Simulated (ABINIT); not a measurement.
# Zero-point renormalisation of the gap of AlN (scaled on purpose to 1.08 of the tabulated volume) by perturbation theory

How far do phonons shift the band edges of AlN (scaled on purpose to 1.08 of the tabulated volume), and how fast does the sum over wavevectors converge?

Main program and level: ABINIT 10.8.3; DFT LDA, scalar-relativistic, plane waves, PseudoDojo norm-conserving pseudopotentials.

## 1. The structure

It takes space group Fm-3m (No. 225, cubic). Conventional cell: a = 4.175 Å, b = 4.175 Å, c = 4.175 Å, α = 90.00°, β = 90.00°, γ = 90.00°. Nearest to Al lie 6 N at 2.09 Å. Nearest to N lie 6 Al at 2.09 Å. Farther neighbours and most contacts between anions are not listed.

## 2. Ground state

The ground state, with its potential written out for the Sternheimer part of the self-energy.

gs.abi reads:

```
# ground state
tolvrs 1.0d-16
prtden 1
prtwf 1

# basis, mesh and filling
ecut 42.0
ngkpt 8 8 8
nshiftk 1
shiftk 0.0 0.0 0.0
istwfk *1
occopt 1
nband 4
nstep 100
diemac 9.0
prtebands 0
prtgsr 0

# cell and atoms
acell 5.578489927 5.578489927 5.578489927
rprim 
    -0.7071067812 0.0 0.7071067812
    0.0 0.7071067812 0.7071067812
    -0.7071067812 0.7071067812 0.0
ntypat 2
znucl 13 7
natom 2
typat 1 2
xred 
    0.5 0.5 0.5
    0.0 0.0 0.0
pp_dirpath "./pseudo"
pseudos "Al.upf, N.upf"

prtpot 1
```

Run with:

```sh
OMP_NUM_THREADS=1 mpirun -n 4 abinit gs.abi > gs.log
```

Numbers of over 12 decimals in the logs are rounded to 6 here.

What it wrote:

```text
- input  file    -> gs.abi
- output file    -> gs.abo
- root for input  files -> gsi
- root for output files -> gso

 Symmetries : space group Fm -3 m (#225); Bravais cF (face-center cubic)
================================================================================
 Values of the parameters that define the memory need of the present run
     intxc =       0    ionmov =       0      iscf =       7    lmnmax =       6
     lnmax =       6     mgfft =      36  mpssoang =       3    mqgrid =    3001
[...]
0.04688    0.09375    0.04688    0.02344    0.01172
           xangst     -2.0873861043E+00  2.0873861043E+00  2.0873861043E+00
[...]
xcart     -3.9445880562E+00  3.9445880562E+00  3.9445880562E+00
                       0.0000000000E+00  0.0000000000E+00  0.0000000000E+00
             xred      5.0000000000E-01  5.0000000000E-01  5.0000000000E-01
                       0.0000000000E+00  0.0000000000E+00  0.0000000000E+00
            znucl       13.00000    7.00000

================================================================================
[key lines of the parts left out:]
pressure_GPa:  -2.6987E+01
```

The job ended after 4.3 s (4 MPI ranks of Arm Neoverse V1, shared host; peak memory 0.07 GiB; 17 s of CPU time).

This step gave:

* free energy: -349.1001 eV
* volume per atom: 9.095 Å³
* pressure: -26.99 GPa

The run ends at a pressure of -26.99 GPa.

## 3. Phonons and first-order potentials

Phonons and first-order potentials on the 4×4×4 mesh, with the field response for the long-range dipole terms.

dfpt.abi reads:

```
ndtset 9

# common to the responses
getwfk_filepath "gso_WFK"
nqpt 1
kptopt 3
rfphon 1
rfatpol 1 2
rfdir 1 1 1
tolvrs 1.0d-08
prtpot 1
prtwf 0
prepgkk 0

# d/dk
qpt1 0.0 0.0 0.0
kptopt1 2
rfphon1 0
rfelfd1 2
iscf1 -3
tolvrs1 0.0
tolwfr1 1.0d-18
prtwf1 1
prtpot1 0

# zone centre: displacements and field
qpt2 0.0 0.0 0.0
kptopt2 2
rfelfd2 3
getddk2 1

# the other wavevectors
qpt3 0.25 0.0 0.0
qpt4 0.5 0.0 0.0
qpt5 0.25 0.25 0.0
qpt6 0.5 0.25 0.0
qpt7 -0.25 0.25 0.0
qpt8 0.5 0.5 0.0
qpt9 -0.25 0.5 0.25
getwfq_filepath3 "gso_WFK"
getwfq_filepath4 "gso_WFK"
getwfq_filepath5 "gso_WFK"
getwfq_filepath6 "gso_WFK"
getwfq_filepath7 "gso_WFK"
getwfq_filepath8 "gso_WFK"
getwfq_filepath9 "gso_WFK"

# basis, mesh and filling
ecut 42.0
ngkpt 8 8 8
nshiftk 1
shiftk 0.0 0.0 0.0
istwfk *1
occopt 1
nband 4
nstep 100
diemac 9.0
prtebands 0
prtgsr 0

# cell and atoms
acell 5.578489927 5.578489927 5.578489927
rprim 
    -0.7071067812 0.0 0.7071067812
    0.0 0.7071067812 0.7071067812
    -0.7071067812 0.7071067812 0.0
ntypat 2
znucl 13 7
natom 2
typat 1 2
xred 
    0.5 0.5 0.5
    0.0 0.0 0.0
pp_dirpath "./pseudo"
pseudos "Al.upf, N.upf"
```

Run with:

```sh
OMP_NUM_THREADS=1 mpirun -n 4 abinit dfpt.abi > dfpt.log
```

What it wrote:

```text
- input  file    -> dfpt.abi
- output file    -> dfpt.abo
- root for input  files -> dfpti
- root for output files -> dfpto

 DATASET    1 : space group Fm -3 m (#225); Bravais cF (face-center cubic)
================================================================================
 Values of the parameters that define the memory need for DATASET  1 (RF).
     intxc =       0      iscf =      -3    lmnmax =       6     lnmax =       6
     mgfft =      36  mpssoang =       3    mqgrid =    3001     natom =       2
[...]
[...]
                       outvars : Printing only first  50 k-points.
           xangst     -2.0873861043E+00  2.0873861043E+00  2.0873861043E+00
[...]
xcart     -3.9445880562E+00  3.9445880562E+00  3.9445880562E+00
                       0.0000000000E+00  0.0000000000E+00  0.0000000000E+00
             xred      5.0000000000E-01  5.0000000000E-01  5.0000000000E-01
                       0.0000000000E+00  0.0000000000E+00  0.0000000000E+00
            znucl       13.00000    7.00000

================================================================================
```

Wall time 12 min (4 MPI ranks); peak memory 0.13 GiB; 47 min of CPU time.

ε∞:

```
5.46 0.00 0.00
0.00 5.46 0.00
0.00 0.00 5.46
```

The ε∞ is isotropic, 5.46.

## 4. Bands for the sum, k-mesh 4×4×4

The sum over wavevectors needs wavefunctions at k + q, with a few empty bands.

nscf4_14.abi reads:

```
# bands on the mesh of the sum
iscf -2
getden_filepath "gso_DEN"
tolwfr 1.0d-16
nbdbuf 4
prtwf 1

# basis, mesh and filling
ecut 42.0
ngkpt 4 4 4
nshiftk 1
shiftk 0.0 0.0 0.0
istwfk *1
occopt 1
nband 18
nstep 100
diemac 9.0
prtebands 0
prtgsr 0

# cell and atoms
acell 5.578489927 5.578489927 5.578489927
rprim 
    -0.7071067812 0.0 0.7071067812
    0.0 0.7071067812 0.7071067812
    -0.7071067812 0.7071067812 0.0
ntypat 2
znucl 13 7
natom 2
typat 1 2
xred 
    0.5 0.5 0.5
    0.0 0.0 0.0
pp_dirpath "./pseudo"
pseudos "Al.upf, N.upf"
```

Run with:

```sh
OMP_NUM_THREADS=1 mpirun -n 4 abinit nscf4_14.abi > nscf4_14.log
```

What it wrote:

```text
- input  file    -> nscf4_14.abi
- output file    -> nscf4_14.abo
- root for input  files -> nscf4_14i
- root for output files -> nscf4_14o

 Symmetries : space group Fm -3 m (#225); Bravais cF (face-center cubic)
================================================================================
 Values of the parameters that define the memory need of the present run
     intxc =       0    ionmov =       0      iscf =      -2    lmnmax =       6
     lnmax =       6     mgfft =      36  mpssoang =       3    mqgrid =    3001
[...]
typat      1  2
              wtk        0.01563    0.12500    0.06250    0.09375    0.37500    0.18750
                         0.04688    0.09375
           xangst     -2.0873861043E+00  2.0873861043E+00  2.0873861043E+00
[...]
xcart     -3.9445880562E+00  3.9445880562E+00  3.9445880562E+00
                       0.0000000000E+00  0.0000000000E+00  0.0000000000E+00
             xred      5.0000000000E-01  5.0000000000E-01  5.0000000000E-01
                       0.0000000000E+00  0.0000000000E+00  0.0000000000E+00
            znucl       13.00000    7.00000

================================================================================
```

The job ended after 3.4 s (4 MPI ranks; peak memory 0.07 GiB).

Numbers from this step:

```
gap on the mesh of this run : 3.609 eV
```

## 5. Self-energy, k-mesh 4×4×4, fine mesh 4×4×4

The Fan–Migdal and Debye–Waller terms at the band edges. High empty bands enter by the Sternheimer equation, and the divergence of polar coupling at the zone centre is integrated analytically.

eph_q4.abi reads:

```
# electron-phonon self-energy
optdriver 7
eph_task 4
getddb_filepath "merged_DDB"
getdvdb_filepath "merged_DVDB"
getwfk_filepath "nscf4_14o_WFK"
getpot_filepath "gso_POT"
ddb_ngqpt 4 4 4
eph_ngqpt_fine 4 4 4
eph_stern 1
eph_intmeth 1
zcut 0.01 eV
tmesh 0.0 100.0 9
gw_qprange 0
symsigma 1
eph_frohl_ntheta 12
nfreqsp 241
freqspmax 2.4 eV
prtphdos 0
mixprec 1
boxcutmin 1.1
tolwfr 1.0d-14

# basis, mesh and filling
ecut 42.0
ngkpt 4 4 4
nshiftk 1
shiftk 0.0 0.0 0.0
istwfk *1
occopt 1
nband 14
nstep 100
diemac 9.0
prtebands 0
prtgsr 0

# cell and atoms
acell 5.578489927 5.578489927 5.578489927
rprim 
    -0.7071067812 0.0 0.7071067812
    0.0 0.7071067812 0.7071067812
    -0.7071067812 0.7071067812 0.0
ntypat 2
znucl 13 7
natom 2
typat 1 2
xred 
    0.5 0.5 0.5
    0.0 0.0 0.0
pp_dirpath "./pseudo"
pseudos "Al.upf, N.upf"
```

mrgddb.in reads:

```
merged_DDB
merged
8
dfpto_DS2_DDB
dfpto_DS3_DDB
dfpto_DS4_DDB
dfpto_DS5_DDB
dfpto_DS6_DDB
dfpto_DS7_DDB
dfpto_DS8_DDB
dfpto_DS9_DDB
```

mrgdv.in reads:

```
merged_DVDB
merged
28
dfpto_DS2_POT1
dfpto_DS2_POT4
dfpto_DS3_POT1
dfpto_DS3_POT2
dfpto_DS3_POT4
dfpto_DS3_POT5
dfpto_DS4_POT1
dfpto_DS4_POT2
dfpto_DS4_POT4
dfpto_DS4_POT5
dfpto_DS5_POT1
dfpto_DS5_POT4
dfpto_DS6_POT1
dfpto_DS6_POT2
dfpto_DS6_POT3
dfpto_DS6_POT4
dfpto_DS6_POT5
dfpto_DS6_POT6
dfpto_DS7_POT1
dfpto_DS7_POT3
dfpto_DS7_POT4
dfpto_DS7_POT6
dfpto_DS8_POT1
dfpto_DS8_POT4
dfpto_DS9_POT1
dfpto_DS9_POT2
dfpto_DS9_POT4
dfpto_DS9_POT5
```

Run with:

```sh
OMP_NUM_THREADS=1 mpirun -n 4 abinit eph_q4.abi > eph_q4.log
```

What it wrote:

```text
- input  file    -> eph_q4.abi
- output file    -> eph_q4.abo
- root for input  files -> eph_q4i
- root for output files -> eph_q4o

 Symmetries : space group Fm -3 m (#225); Bravais cF (face-center cubic)
================================================================================
 Values of the parameters that define the memory need of the present run
     intxc =       0    ionmov =       0      iscf =       7    lmnmax =       6
     lnmax =       6     mgfft =      18  mpssoang =       3    mqgrid =    3001
[...]
tolwfr      1.00000000E-14
            tmesh      0.00000000E+00  1.00000000E+02  9.00000000E+00
            typat      1  2
           xangst     -2.0873861043E+00  2.0873861043E+00  2.0873861043E+00
[...]
xcart     -3.9445880562E+00  3.9445880562E+00  3.9445880562E+00
                       0.0000000000E+00  0.0000000000E+00  0.0000000000E+00
             xred      5.0000000000E-01  5.0000000000E-01  5.0000000000E-01
                       0.0000000000E+00  0.0000000000E+00  0.0000000000E+00
             zcut      3.67493222E-04 Hartree
            znucl       13.00000    7.00000

================================================================================
```

Wall time 4.1 s (4 MPI ranks); peak memory 0.08 GiB.

Bands 1 to 4 are filled. Self energy, by row:

| T (K) | k1 | k2 | k3 | band | E_KS (eV) | E_QP (eV) | E_QP - E_KS (eV) | Re Sigma(E_KS) (eV) | Im Sigma(E_KS) (eV) | Z | Fan-Migdal (eV) | Debye-Waller (eV) |
| --- | --- | --- | --- | --- | --- | --- | --- | --- | --- | --- | --- | --- |
| 0 | 0 | 0 | 0 | 2 | 8.3 | 8.579 | 0.28 | 0.314 | -0.001 | 0.892 | -2.975 | 3.288 |
| 0 | 0 | 0 | 0 | 3 | 8.3 | 8.579 | 0.28 | 0.314 | -0.001 | 0.892 | -2.975 | 3.288 |
| 0 | 0 | 0 | 0 | 4 | 8.3 | 8.579 | 0.28 | 0.314 | -0.001 | 0.892 | -2.975 | 3.288 |
| 0 | 0 | 0 | 0 | 5 | 12.76 | 12.37 | -0.383 | -0.394 | 0 | 0.971 | -0.789 | 0.395 |
| 300 | 0 | 0 | 0 | 2 | 8.3 | 8.573 | 0.273 | 0.317 | -0.002 | 0.861 | -4.137 | 4.455 |
| 300 | 0 | 0 | 0 | 3 | 8.3 | 8.573 | 0.273 | 0.317 | -0.002 | 0.861 | -4.137 | 4.455 |
| 300 | 0 | 0 | 0 | 4 | 8.3 | 8.573 | 0.273 | 0.317 | -0.002 | 0.861 | -4.137 | 4.455 |
| 300 | 0 | 0 | 0 | 5 | 12.76 | 12.34 | -0.421 | -0.435 | 0 | 0.966 | -0.991 | 0.556 |
| 600 | 0 | 0 | 0 | 2 | 8.3 | 8.568 | 0.268 | 0.34 | -0.003 | 0.789 | -6.98 | 7.32 |
| 600 | 0 | 0 | 0 | 3 | 8.3 | 8.568 | 0.268 | 0.34 | -0.003 | 0.789 | -6.98 | 7.32 |
| 600 | 0 | 0 | 0 | 4 | 8.3 | 8.568 | 0.268 | 0.34 | -0.003 | 0.789 | -6.98 | 7.32 |
| 600 | 0 | 0 | 0 | 5 | 12.76 | 12.24 | -0.514 | -0.542 | -0.001 | 0.948 | -1.47 | 0.928 |
| 0 | 0.5 | 0.5 | 0 | 3 | 5.735 | 5.951 | 0.216 | 0.238 | -0.001 | 0.908 | -2.006 | 2.244 |
| 0 | 0.5 | 0.5 | 0 | 4 | 5.735 | 5.951 | 0.216 | 0.238 | -0.001 | 0.908 | -2.006 | 2.244 |
| 0 | 0.5 | 0.5 | 0 | 5 | 11.91 | 11.62 | -0.288 | -0.296 | 0 | 0.973 | -0.445 | 0.149 |
| 300 | 0.5 | 0.5 | 0 | 3 | 5.735 | 5.938 | 0.203 | 0.229 | -0.001 | 0.884 | -2.816 | 3.046 |
| 300 | 0.5 | 0.5 | 0 | 4 | 5.735 | 5.938 | 0.203 | 0.229 | -0.001 | 0.884 | -2.816 | 3.046 |
| 300 | 0.5 | 0.5 | 0 | 5 | 11.91 | 11.61 | -0.295 | -0.306 | 0 | 0.964 | -0.56 | 0.254 |
| 600 | 0.5 | 0.5 | 0 | 3 | 5.735 | 5.911 | 0.177 | 0.213 | -0.002 | 0.829 | -4.795 | 5.008 |
| 600 | 0.5 | 0.5 | 0 | 4 | 5.735 | 5.911 | 0.177 | 0.213 | -0.002 | 0.829 | -4.795 | 5.008 |
| 600 | 0.5 | 0.5 | 0 | 5 | 11.91 | 11.6 | -0.314 | -0.333 | -0.001 | 0.943 | -0.787 | 0.454 |

Non-adiabatic Allen-Heine-Cardona theory, fixed cell. The shift of the fundamental gap, on the mass shell by temperature:

| temperature (K) | shift of the fundamental gap, on the mass shell (meV) |
| --- | --- |
| 0 | -610 |
| 100 | -610 |
| 200 | -614 |
| 300 | -623 |
| 400 | -637 |
| 500 | -654 |
| 600 | -673 |
| 700 | -693 |
| 800 | -713 |

## 6. Self-energy, k-mesh 8×8×8, fine mesh 8×8×8

A denser mesh for the sum, with the potentials interpolated from the coarse one.

eph_q8.abi, as its differences from eph_q4.abi of step 5:

```diff
@@ -5,6 +5,6 @@
 getdvdb_filepath "merged_DVDB"
-getwfk_filepath "nscf4_14o_WFK"
+getwfk_filepath "nscf8_14o_WFK"
 getpot_filepath "gso_POT"
 ddb_ngqpt 4 4 4
-eph_ngqpt_fine 4 4 4
+eph_ngqpt_fine 8 8 8
 eph_stern 1
@@ -25,3 +25,3 @@
 ecut 42.0
-ngkpt 4 4 4
+ngkpt 8 8 8
 nshiftk 1
```

Run with:

```sh
OMP_NUM_THREADS=1 mpirun -n 4 abinit eph_q8.abi > eph_q8.log
```

What it wrote:

```text
- input  file    -> eph_q8.abi
- output file    -> eph_q8.abo
- root for input  files -> eph_q8i
- root for output files -> eph_q8o

 Symmetries : space group Fm -3 m (#225); Bravais cF (face-center cubic)
================================================================================
 Values of the parameters that define the memory need of the present run
     intxc =       0    ionmov =       0      iscf =       7    lmnmax =       6
     lnmax =       6     mgfft =      18  mpssoang =       3    mqgrid =    3001
[...]
tolwfr      1.00000000E-14
            tmesh      0.00000000E+00  1.00000000E+02  9.00000000E+00
            typat      1  2
           xangst     -2.0873861043E+00  2.0873861043E+00  2.0873861043E+00
[...]
xcart     -3.9445880562E+00  3.9445880562E+00  3.9445880562E+00
                       0.0000000000E+00  0.0000000000E+00  0.0000000000E+00
             xred      5.0000000000E-01  5.0000000000E-01  5.0000000000E-01
                       0.0000000000E+00  0.0000000000E+00  0.0000000000E+00
             zcut      3.67493222E-04 Hartree
            znucl       13.00000    7.00000

================================================================================
```

The job ended after 8.4 s (4 MPI ranks; peak memory 0.08 GiB; 33 s of CPU time).

Bands 1 to 4 are filled; E_QP and Z are left blank where the level sits near a pole and the linearised equation fails. Self energy, by row:

| T (K) | k1 | k2 | k3 | band | E_KS (eV) | E_QP (eV) | E_QP - E_KS (eV) | Re Sigma(E_KS) (eV) | Im Sigma(E_KS) (eV) | Z | Fan-Migdal (eV) | Debye-Waller (eV) |
| --- | --- | --- | --- | --- | --- | --- | --- | --- | --- | --- | --- | --- |
| 0 | 0 | 0 | 0 | 2 | 8.3 | 8.472 | 0.173 | 0.22 | -0.003 | 0.786 | -3.111 | 3.331 |
| 0 | 0 | 0 | 0 | 3 | 8.3 | 8.472 | 0.173 | 0.22 | -0.003 | 0.786 | -3.111 | 3.331 |
| 0 | 0 | 0 | 0 | 4 | 8.3 | 8.472 | 0.173 | 0.22 | -0.003 | 0.786 | -3.111 | 3.331 |
| 0 | 0 | 0 | 0 | 5 | 12.76 | 12.47 | -0.281 | -0.298 | -0.011 | 0.943 | -0.699 | 0.401 |
| 300 | 0 | 0 | 0 | 2 | 8.3 | 8.462 | 0.163 | 0.231 | -0.004 | 0.704 | -4.426 | 4.658 |
| 300 | 0 | 0 | 0 | 3 | 8.3 | 8.462 | 0.163 | 0.231 | -0.004 | 0.704 | -4.426 | 4.658 |
| 300 | 0 | 0 | 0 | 4 | 8.3 | 8.462 | 0.163 | 0.231 | -0.004 | 0.704 | -4.426 | 4.658 |
| 300 | 0 | 0 | 0 | 5 | 12.76 | 12.4 | -0.36 | -0.345 | -0.014 | 1.041 | -0.928 | 0.583 |
| 600 | 0 | 0 | 0 | 2 | 8.3 | 8.444 | 0.144 | 0.287 | -0.01 | 0.503 | -7.431 | 7.718 |
| 600 | 0 | 0 | 0 | 3 | 8.3 | 8.444 | 0.144 | 0.287 | -0.01 | 0.503 | -7.431 | 7.718 |
| 600 | 0 | 0 | 0 | 4 | 8.3 | 8.444 | 0.144 | 0.287 | -0.01 | 0.503 | -7.431 | 7.718 |
| 600 | 0 | 0 | 0 | 5 | 12.76 | - | - | -0.467 | -0.023 | - | -1.448 | 0.981 |
| 0 | 0.5 | 0.5 | 0 | 3 | 5.735 | - | - | -0.023 | -0.16 | - | -2.297 | 2.274 |
| 0 | 0.5 | 0.5 | 0 | 4 | 5.735 | - | - | -0.023 | -0.16 | - | -2.297 | 2.274 |
| 0 | 0.5 | 0.5 | 0 | 5 | 11.91 | 11.73 | -0.181 | -0.189 | 0 | 0.957 | -0.342 | 0.153 |
| 300 | 0.5 | 0.5 | 0 | 3 | 5.735 | - | - | -0.045 | -0.168 | - | -3.23 | 3.185 |
| 300 | 0.5 | 0.5 | 0 | 4 | 5.735 | - | - | -0.045 | -0.168 | - | -3.23 | 3.185 |
| 300 | 0.5 | 0.5 | 0 | 5 | 11.91 | 11.71 | -0.193 | -0.204 | -0.001 | 0.946 | -0.474 | 0.27 |
| 600 | 0.5 | 0.5 | 0 | 3 | 5.735 | - | - | -0.1 | -0.201 | - | -5.381 | 5.281 |
| 600 | 0.5 | 0.5 | 0 | 4 | 5.735 | - | - | -0.1 | -0.201 | - | -5.381 | 5.281 |
| 600 | 0.5 | 0.5 | 0 | 5 | 11.91 | 11.68 | -0.224 | -0.244 | -0.001 | 0.919 | -0.729 | 0.486 |

Non-adiabatic Allen-Heine-Cardona theory, fixed cell. Table of shift of the fundamental gap, on the mass shell by temperature:

| temperature (K) | shift of the fundamental gap, on the mass shell (meV) |
| --- | --- |
| 0 | -409 |
| 100 | -411 |
| 200 | -418 |
| 300 | -435 |
| 400 | -462 |
| 500 | -494 |
| 600 | -531 |
| 700 | -570 |
| 800 | -610 |

On the mass shell the zero-point shift moves by +201 meV from the mesh before.

## 7. The electron–phonon self-energy, k-mesh 16×16×16, fine mesh 16×16×16

A denser mesh for the sum, with the potentials interpolated from the coarse one.

eph_q16.abi, as its differences from eph_q8.abi of step 6:

```diff
@@ -5,6 +5,6 @@
 getdvdb_filepath "merged_DVDB"
-getwfk_filepath "nscf8_14o_WFK"
+getwfk_filepath "nscf16_14o_WFK"
 getpot_filepath "gso_POT"
 ddb_ngqpt 4 4 4
-eph_ngqpt_fine 8 8 8
+eph_ngqpt_fine 16 16 16
 eph_stern 1
@@ -25,3 +25,3 @@
 ecut 42.0
-ngkpt 8 8 8
+ngkpt 16 16 16
 nshiftk 1
```

Run with:

```sh
OMP_NUM_THREADS=1 mpirun -n 4 abinit eph_q16.abi > eph_q16.log
```

What it wrote:

```text
- input  file    -> eph_q16.abi
- output file    -> eph_q16.abo
- root for input  files -> eph_q16i
- root for output files -> eph_q16o

 Symmetries : space group Fm -3 m (#225); Bravais cF (face-center cubic)
================================================================================
 Values of the parameters that define the memory need of the present run
     intxc =       0    ionmov =       0      iscf =       7    lmnmax =       6
     lnmax =       6     mgfft =      18  mpssoang =       3    mqgrid =    3001
[...]
tolwfr      1.00000000E-14
            tmesh      0.00000000E+00  1.00000000E+02  9.00000000E+00
            typat      1  2
           xangst     -2.0873861043E+00  2.0873861043E+00  2.0873861043E+00
[...]
xcart     -3.9445880562E+00  3.9445880562E+00  3.9445880562E+00
                       0.0000000000E+00  0.0000000000E+00  0.0000000000E+00
             xred      5.0000000000E-01  5.0000000000E-01  5.0000000000E-01
                       0.0000000000E+00  0.0000000000E+00  0.0000000000E+00
             zcut      3.67493222E-04 Hartree
            znucl       13.00000    7.00000

================================================================================
```

Elapsed: 33 s, on 4 MPI ranks; peak memory 0.11 GiB.

Bands 1 to 4 are filled; E_QP and Z are left blank where the level sits near a pole and the linearised equation fails. Self energy, by row:

| T (K) | k1 | k2 | k3 | band | E_KS (eV) | E_QP (eV) | E_QP - E_KS (eV) | Re Sigma(E_KS) (eV) | Im Sigma(E_KS) (eV) | Z | Fan-Migdal (eV) | Debye-Waller (eV) |
| --- | --- | --- | --- | --- | --- | --- | --- | --- | --- | --- | --- | --- |
| 0 | 0 | 0 | 0 | 2 | 8.3 | 8.425 | 0.126 | 0.191 | -0.005 | 0.657 | -3.156 | 3.347 |
| 0 | 0 | 0 | 0 | 3 | 8.3 | 8.425 | 0.126 | 0.191 | -0.005 | 0.657 | -3.156 | 3.347 |
| 0 | 0 | 0 | 0 | 4 | 8.3 | 8.425 | 0.126 | 0.191 | -0.005 | 0.657 | -3.156 | 3.347 |
| 0 | 0 | 0 | 0 | 5 | 12.76 | 12.54 | -0.213 | -0.239 | -0.003 | 0.892 | -0.641 | 0.403 |
| 300 | 0 | 0 | 0 | 2 | 8.3 | 8.412 | 0.112 | 0.204 | -0.01 | 0.549 | -4.588 | 4.792 |
| 300 | 0 | 0 | 0 | 3 | 8.3 | 8.412 | 0.112 | 0.204 | -0.01 | 0.549 | -4.588 | 4.792 |
| 300 | 0 | 0 | 0 | 4 | 8.3 | 8.412 | 0.112 | 0.204 | -0.01 | 0.549 | -4.588 | 4.792 |
| 300 | 0 | 0 | 0 | 5 | 12.76 | 12.48 | -0.273 | -0.287 | -0.004 | 0.95 | -0.887 | 0.6 |
| 600 | 0 | 0 | 0 | 2 | 8.3 | - | - | 0.255 | -0.024 | - | -7.732 | 7.987 |
| 600 | 0 | 0 | 0 | 3 | 8.3 | - | - | 0.255 | -0.024 | - | -7.732 | 7.987 |
| 600 | 0 | 0 | 0 | 4 | 8.3 | - | - | 0.255 | -0.024 | - | -7.732 | 7.987 |
| 600 | 0 | 0 | 0 | 5 | 12.76 | - | - | -0.416 | -0.011 | - | -1.431 | 1.015 |
| 0 | 0.5 | 0.5 | 0 | 3 | 5.735 | - | - | 0.166 | -0.146 | - | -2.118 | 2.285 |
| 0 | 0.5 | 0.5 | 0 | 4 | 5.735 | - | - | 0.166 | -0.146 | - | -2.118 | 2.285 |
| 0 | 0.5 | 0.5 | 0 | 5 | 11.91 | 11.78 | -0.133 | -0.147 | -0.001 | 0.904 | -0.3 | 0.154 |
| 300 | 0.5 | 0.5 | 0 | 3 | 5.735 | - | - | 0.157 | -0.174 | - | -3.12 | 3.277 |
| 300 | 0.5 | 0.5 | 0 | 4 | 5.735 | - | - | 0.157 | -0.174 | - | -3.12 | 3.277 |
| 300 | 0.5 | 0.5 | 0 | 5 | 11.91 | 11.76 | -0.145 | -0.164 | -0.001 | 0.887 | -0.441 | 0.278 |
| 600 | 0.5 | 0.5 | 0 | 3 | 5.735 | - | - | 0.157 | -0.258 | - | -5.308 | 5.465 |
| 600 | 0.5 | 0.5 | 0 | 4 | 5.735 | - | - | 0.157 | -0.258 | - | -5.308 | 5.465 |
| 600 | 0.5 | 0.5 | 0 | 5 | 11.91 | 11.73 | -0.177 | -0.215 | -0.002 | 0.821 | -0.716 | 0.501 |

Non-adiabatic Allen-Heine-Cardona theory, fixed cell. Shift of the fundamental gap, on the mass shell against temperature:

| temperature (K) | shift of the fundamental gap, on the mass shell (meV) |
| --- | --- |
| 0 | -338 |
| 100 | -341 |
| 200 | -349 |
| 300 | -368 |
| 400 | -397 |
| 500 | -431 |
| 600 | -470 |
| 700 | -512 |
| 800 | -556 |

On the mass shell the zero-point shift moves by +71 meV from the mesh before.

(Continued in part 2 of 2.)

[Launcher and loader lines and one remark on files are left out of these logs.]

[Logs are printed without paths, hosts, clocks, repeated set-up lines and the standing remarks that a program may print on its own settings, such as how far it seeks lower states.]

[Hosts, paths, dates, database ids (printed as entryN), source tags and the programs' standing remarks are cut or masked in the printed files.]
